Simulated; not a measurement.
# Second-order optical response of CdS (Greenockite)

How strongly does CdS (Greenockite) double the frequency of light? The cell comes from an older database entry, whose edges can differ from later determinations, mostly by under a per cent.

Main program and level: unnamed code; DFT, PBE, plane-wave PAW, default files, scalar-relativistic, independent-particle optical response without local fields.

The database entry behind the starting cell differs from later determinations by our own check (about 0.35 % long), so it need not match the best structure at ambient conditions.

## (1) Set-up

Symmetry: P6_3mc, No. 186, hexagonal system. The conventional cell has a = 4.150 Å, b = 4.150 Å, c = 6.737 Å, α = 90.00°, β = 90.00°, γ = 120.00°. Nearest to Cd lie 4 S at 2.53 to 2.54 Å. Nearest to S lie 4 Cd at 2.53 to 2.54 Å. Farther neighbours and most contacts between anions are not listed.

## (2) Ground state and bands

First the ground state: is it a metal or has it a gap?

This step: DFT, PBE, plane-wave PAW, default files, scalar-relativistic, ground state.

input.yaml

```yaml
crystal:
  lattice:
    - [4.15, 0.0, 0.0]
    - [-2.075, 3.5940054257, 0.0]
    - [0.0, 0.0, 6.737]
  atoms:
    - { symbol: Cd, position: [0.6666666667, 0.3333333333, 0.5] }
    - { symbol: Cd, position: [0.3333333333, 0.6666666667, 0.0] }
    - { symbol: S, position: [0.6666666667, 0.3333333333, 0.875] }
    - { symbol: S, position: [0.3333333333, 0.6666666667, 0.375] }
kpoints:
  mp_grid: { grid: [6, 6, 4] }
  band_path:
    path:
      - [[0.0, 0.0, 0.0], [0.5, 0.0, 0.0], [0.33333333, 0.33333333, 0.0], [0.0, 0.0, 0.0], [0.0, 0.0, 0.5], [0.5, 0.0, 0.5], [0.33333333, 0.33333333, 0.5], [0.0, 0.0, 0.5]]
      - [[0.5, 0.0, 0.5], [0.5, 0.0, 0.0]]
      - [[0.33333333, 0.33333333, 0.0], [0.33333333, 0.33333333, 0.5]]
    npoints: 6
scf:
  occupations: { method: fermi_dirac, width: 0.05 }
  n_extra_bands: 8
hamiltonian:
  xc: pbe
  pseudopotentials: { kind: paw }
output:
  forces: true
  stress: true
  populations: true
  write_bands: true
  write_density: true
  write_potential: true
  elf: true
  volumetric_format: npy
```

Started as:

```sh
dft run input.yaml --threads 4 --pin off --max-ram 8192MiB --backend cpu --events-out ev --progress --plain --runs-dir out
```

Numbers of over 12 decimals in the logs are rounded to 6 here.

What it wrote:

```text
[...]
Crystal: 4 atoms, lattice volume = 100.483 Å³
Basis set: ecut = 420 eV, 1973 PW (Γ), exchange–correlation on 60×60×96 points (8 copies of the dense FFT grid, shifted against one another)
Bands: 34, of which v1, the nominal top of the filled ones, is band 26 counted from 1 (25 counted from 0)
[...]
Space group: P63mc (ITA 186), of the structure as read, at distance tolerance 4.6e-5 Å
k-points: 21 of 144 (time reversal used)
[...]
preconditioner: auto → Resta (q_TF=auto, 2.445 Å⁻¹)  ε∞=4.3  [insulator: Δε(μ)=1.190 eV  Ē_g=12.325 eV  σ=0.050 eV  W_gap=1.00  n_scr=22 (ndim 8)  ℏωp=22.2 eV  f_vac=0.131  D(μ)=0.00/eV (n_scr^D=0)  ε∞_Penn≈4.3]
[...]
SCF 1 converged in 6 iterations: F = -18315.636321 eV  dr2 = 8.63e-9
[...]
SCF converged after 6 iterations
Free energy (F): -18315.636321 eV
[...]
Fermi energy:    7.358064 eV
[...]
```

Run time: 2.5 s. Hardware: 4 threads of Intel Xeon Platinum 8375C at 2.90GHz (Ice Lake), shared host; peak memory 0.5 GiB; 9.3 s of CPU time.

This step gave:

* free energy: -18315.6363 eV
* Fermi energy: 7.358 eV
* gap by band count: 1.196 eV
* electrons: 52
* symmetry operations: 12
* pressure: 2.075 GPa
* volume: 100.5 Å³
* gap on the path: 1.196 eV
* least direct gap on the path: 1.196 eV

There is a gap, 1.20 eV on the path. The cell is left with a pressure of 2.1 GPa and forces up to 0.07 eV/Å, as it stands unrelaxed at this level.

## (3) Spectrum

With the density converged, the vertical transitions are summed over the zone.

This step: DFT, PBE, plane-wave PAW, default files, scalar-relativistic, independent-particle optical response without local fields.

input.yaml, the sections that differ from step 2:

```yaml
kpoints:
  mp_grid: { grid: [6, 6, 4] }
scf:
  occupations: { method: fixed }
output:
  optics:
    e_range: [0, 22]
    de: 0.05
    sigma: 0.1
    nscf_kmesh: { grid: [9, 9, 5] }
    bands: { spectra_wanted_up_to: 22 }
# crystal, hamiltonian: as in step 2
```

What it wrote:

```text
[...]
Crystal: 4 atoms, lattice volume = 100.483 Å³
Basis set: ecut = 420 eV, 1973 PW (Γ)
Bands: 32, of which v1, the nominal top of the filled ones, is band 26 counted from 1 (25 counted from 0)
Symmetry: 12 space group operations
[...]
k-points: 21 of 144 (time reversal used)
[...]
SCF iter   1: F=—  HF=-18315.634653 eV  |F-HF|=—  |Δ(HF+E_count)|=         —  Δρ=5.90e-4  dr2=4.17e-4  ethr=1.77e-3  ⟨swp⟩=4.9  Hψ=2273  notcnv=0  defer=82
[...]
SCF iter   9: F=-18315.636369 eV  HF=-18315.636369 eV  |F-HF|=1.09e-11  |Δ(HF+E_count)|=  6.91e-11  Δρ=3.29e-8  dr2=1.71e-12  ethr=1.00e-12  ⟨swp⟩=8.0  Hψ=2417  notcnv=0
SCF 1 converged in 9 iterations: F = -18315.636369 eV  dr2 = 1.71e-12
[...]
NSCF: frozen V_eff on 36 k-points
[...]
output.optics: what the bands over the 80 summed would add to eps1, eps2 and the energy-loss function is held between a lower and an upper bound (6 Lanczos steps). eps1, eps2 and their loss function (loss_summed_bands) are given on every row as the summed bands alone make them. Along an axis, on a row where the two bounds hold the loss function to about 1 % of the greater of itself and 0.5 % of |1/eps|, its cell (loss_completed) is given, with the completed eps1 and eps2 that it is formed of (a cell that is left empty reads nan in the table and null in the record). The two bounds hold it so along every axis on all 441 rows up to 22.000 eV. [rest of the remark cut]
SCF converged after 9 iterations
Free energy (F): -18315.636369 eV
[...]
Internal energy: -18315.636369 eV  (E = F + TS)
E sigma→0 (E₀):  -18315.636369 eV
Fermi energy:    6.732522 eV
[...]
--- Band table (eV; the first three rows and the last of 21) ---
  k-point 0: bands = [... 22 lower, 5.9772, 6.6895, 6.7325, 6.7325, 7.9281, 9.5230, 13.1917, 13.1917, ... 2 higher]
  k-point 1: bands = [... 22 lower, 6.0815, 6.0815, 6.6150, 6.6150, 8.8123, 9.5958, 13.0354, 13.2613, ... 2 higher]
  k-point 2: bands = [... 22 lower, 6.3416, 6.3416, 6.3416, 6.3416, 9.5733, 9.5733, 12.9041, 12.9041, ... 2 higher]
  k-point 20: bands = [... 22 lower, 4.3588, 4.3588, 5.6308, 5.6308, 11.1202, 11.1202, 12.8229, 12.8229, ... 2 higher]
```

The job ended after 47 s (4 threads; peak memory 1.3 GiB).

Numbers from this step:

* electronic dielectric constant ε∞, mean over x, y and z (by symmetry where fewer were run): 6.397
* absorption onset, first axis (α over 10⁴ cm⁻¹, or the direct gap if that lies higher): 1.235 eV
* main peak of Im epsilon, first axis: 6.691 eV
* centre of weight of the strongest loss peak in the window: 15.63 eV
* photocurrent from vertical transitions in a film 500 nm thick on a perfect mirror (two passes), AM1.5G, no front reflection, all carriers collected: 37.86 mA/cm²
* least direct gap on the mesh: 1.196 eV
* bands summed: 80
* spectra valid up to: 33.38 eV
* program's estimate of the k-sum error in Im epsilon: 0.04 %
* electrons in the f-sum: 27.66

The Im ε has structure finer than the step of the table below, so its rows give means over 0.5 eV, whole bins alone (the curve runs from 0 to 22 eV). Peaks (eV: height): E ∥ x or y 5.70: 7.53, 6.70: 10.00, 7.75: 8.39; E ∥ z 4.45: 9.23, 6.70: 10.5, 7.80: 8.60.

The Im ε by photon energy; means over each step:

```tsv
photon energy (eV)	E ∥ x or y	E ∥ z
0.5	0	0
1.0	0.0703	0.0381
1.5	1.07	1.05
2.0	1.45	1.56
2.5	1.63	1.78
3.0	1.92	2.03
3.5	3.18	2.51
4.0	4.82	4.08
4.5	6.32	8.60
5.0	6.17	7.77
5.5	6.60	5.66
6.0	5.64	4.44
6.5	8.61	8.91
7.0	7.02	7.08
7.5	7.46	6.70
8.0	6.35	6.89
8.5	3.35	3.42
9.0	2.86	2.58
9.5	2.23	2.29
10.0	1.87	2.17
10.5	1.65	1.71
11.0	1.77	1.54
11.5	1.43	1.45
12.0	1.02	0.996
12.5	0.953	0.874
13.0	1.03	1.07
13.5	0.813	0.877
14.0	1.07	1.09
14.5	0.921	0.959
15.0	0.740	0.726
15.5	0.661	0.672
16.0	0.652	0.619
16.5	0.500	0.477
17.0	0.487	0.465
17.5	0.544	0.488
18.0	0.399	0.337
18.5	0.371	0.348
19.0	0.550	0.534
19.5	0.601	0.647
20.0	0.478	0.519
20.5	0.394	0.420
21.0	0.369	0.374
21.5	0.409	0.369
```

## (4) Second-order susceptibility

The static χ(2) follows from first-order wave functions by the 2n+1 theorem, local fields included.

This step: DFT, PBE, plane-wave PAW, default files, scalar-relativistic, static second-order response by perturbation theory.

Changes to input.yaml since step 3:

```diff
@@ -17,8 +17,3 @@
   pseudopotentials: { kind: paw }
-output:
-  optics:
-    e_range: [0, 22]
-    de: 0.05
-    sigma: 0.1
-    nscf_kmesh: { grid: [9, 9, 5] }
-    bands: { spectra_wanted_up_to: 22 }
+dielectric:
+  raman: true
```

What it wrote:

```text
[...]
Crystal: 4 atoms, lattice volume = 100.483 Å³
Basis set: ecut = 420 eV, 1973 PW (Γ), exchange–correlation on 60×60×96 points (8 copies of the dense FFT grid, shifted against one another)
Bands: 32, of which v1, the nominal top of the filled ones, is band 26 counted from 1 (25 counted from 0)
[...]
k-points: 47 of 144 (irreducible under 2 space group operations, time reversal used)
[...]
SCF 1 converged in 8 iterations: F = -18315.636321 eV  dr2 = 2.49e-11
[...]
DFPT response loops at Γ: preconditioner auto → Resta (q_TF=auto, 2.445 Å⁻¹)  ε∞=7.1 (no band partly filled); β = 1.00, the filter's whole step (`scf.mixing.beta` (0.50) is not read by the response loops at its default; to damp them type it under 1.00, their step now; it binds the ground state too); Broyden in place of MSR1
[...]
Bands: 27, of which v1, the nominal top of the filled ones, is band 26 counted from 1 (25 counted from 0)
k-points: 90
[...]
SCF 1 converged in 7 iterations: F = -18315.623796 eV  dr2 = 2.56e-11
[...]
SCF converged after 8 iterations
Free energy (F): -18315.636321 eV
[...]
Fermi energy:    6.732522 eV
[...]
ε∞ (high-frequency dielectric tensor):
[...]
solved inside a basis spanned on kpoints, on 10×10×6 k-points transformed towards the longest dipole: ε∞ is read to err by 2.7e-2, Z* by 2.9e-2 e (field_mesh: kpoints solves on kpoints); Z* is corrected for what the basis lacks
[...]
```

Run time: 3.7 min. Hardware: 4 threads; peak memory 2.1 GiB; 14 min of CPU time.

Numbers from this step:

* largest chi(2) component at low energy: 33.75 pm/V

Static second-order susceptibility; symmetry ties some of these components together. Chi2, by row:

```tsv
component	χ(2) (pm/V)	d (pm/V)
xxz	-19	-9.5
yyz	-19	-9.5
zzz	33.75	16.88
```

## (5) What came out

* gap on the path: 1.20 eV
* least direct gap on the path: 1.20 eV
* electronic dielectric constant ε∞, mean over x, y and z (by symmetry where fewer were run) (independent particles): 6.40
* absorption onset, first axis (α over 10⁴ cm⁻¹, or the direct gap if that lies higher): 1.23 eV
* main peak of Im epsilon, first axis: 6.69 eV
* centre of weight of the strongest loss peak in the window, first axis: 15.6 eV
* photocurrent from vertical transitions in a film 500 nm thick on a perfect mirror (two passes), AM1.5G, no front reflection, all carriers collected: 37.9 mA/cm²
* largest chi(2) component at low energy (second-order susceptibility): 33.8 pm/V

In words: The largest component at low energy is 33.8 pm/V. In the base spectrum excitons and phonon-assisted transitions are missing, and so are local fields; PBE gaps are as a rule too small, which pulls the onset down and ε∞ up. In the base run ε includes the program's bounded estimate of what the bands above those summed add.

[Logs are printed without paths, hosts, clocks, repeated set-up lines and the standing remarks that a program may print on its own settings, such as how far it seeks lower states.]

[Hosts, paths, dates, database ids (printed as entryN), source tags and the programs' standing remarks are cut or masked in the printed files.]
